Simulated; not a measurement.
## AlN (F-43m): optical mode 1 T2, doublet against strain, fitted and tested on a withheld row

System: AlN (F-43m), 1 N and 1 Al in the cell. From the study “AlN (F-43m): modes against uniaxial strain along [001]”.

Method: DFT LDA, scalar-relativistic, plane waves, PAW; PAW set soft_1. Settings shared by all rows: cutoff 420 eV. These are harmonic frequencies at zero temperature: anharmonic shifts, linewidths and thermal expansion are left out. The PAW files were made for PBE; the program adapts parts of them to the functional of the run, but their partial waves stay those of PBE, an approximation that was not tested in this session. Only the zone centre was solved, so an instability at another wavevector cannot show here.

Without the LO-TO term; optical modes are counted from below at rest and tracked from member to member by their patterns, and modes that stay within 0.3 cm⁻¹ of each other stand once; labels, where given, are those at rest; the edges not held and the atoms are relaxed in each cell.

Computed values, one withheld:

| strain (%) | optical mode 1 T2, doublet (cm⁻¹) |
| --- | --- |
| -4 | 681.83 |
| -3 | ? |
| -2 | 674.19 |
| -1 | 669.78 |
| 0 | 664.97 |
| 1 | 659.79 |
| 2 | 654.24 |
| 3 | 648.33 |
| 4 | 642.08 |

What optical mode 1 T2, doublet should the row at strain = -3 % hold? Fit a suitable law to the other rows.

**Law.** A mode that keeps its pattern shifts smoothly with strain, linearly at first; a cubic holds the slope and its change. In symbols, ω = c0 + c1 x + c2 x² + c3 x³, x in %, with optical mode 1 T2, doublet in cm⁻¹.

**Fit.** Least squares on 8 rows gives c0 = 664.971, c1 = -4.9952, c2 = -0.18857 and c3 = 0.0016454.

| strain (%) | computed | fit | computed − fit |
| --- | --- | --- | --- |
| -4 | 681.83 | 681.829 | 0.001 |
| -2 | 674.19 | 674.194 | -0.004 |
| -1 | 669.78 | 669.776 | 0.004 |
| 0 | 664.97 | 664.971 | -0.001 |
| 1 | 659.79 | 659.789 | 0.001 |
| 2 | 654.24 | 654.239 | 0.001 |
| 3 | 648.33 | 648.333 | -0.003 |
| 4 | 642.08 | 642.078 | 0.002 |

At zero strain the mode shifts by -5 cm⁻¹, or -0.751 %, for each percent of strain.

**Prediction.** At strain = -3 % the law predicts 678.215 cm⁻¹. The computed value is 678.21 cm⁻¹, within one unit of its last digit of the prediction. The row lies between fitted rows, so this is an interpolation. The miss is of the size of the rounding of the printed values.

Measured cost of this study's runs, whether or not they are used above (LDA, AlN, 2 atoms, cutoff 420 eV), all on 4 threads of Arm Neoverse V2, shared host:

| run | k-mesh | runs | wall time |
| --- | --- | --- | --- |
| cell relaxation | 10×10×10 | 1 | 1.2 s |
| cell relaxation | 12×12×12 | 9 | 1.5 to 5 s each |
| DFPT phonons | 12×12×12 | 9 | 4.6 to 19 s each |

[Hosts, paths, dates, database ids (printed as entryN), source tags and the programs' standing remarks are cut or masked in the printed files.]
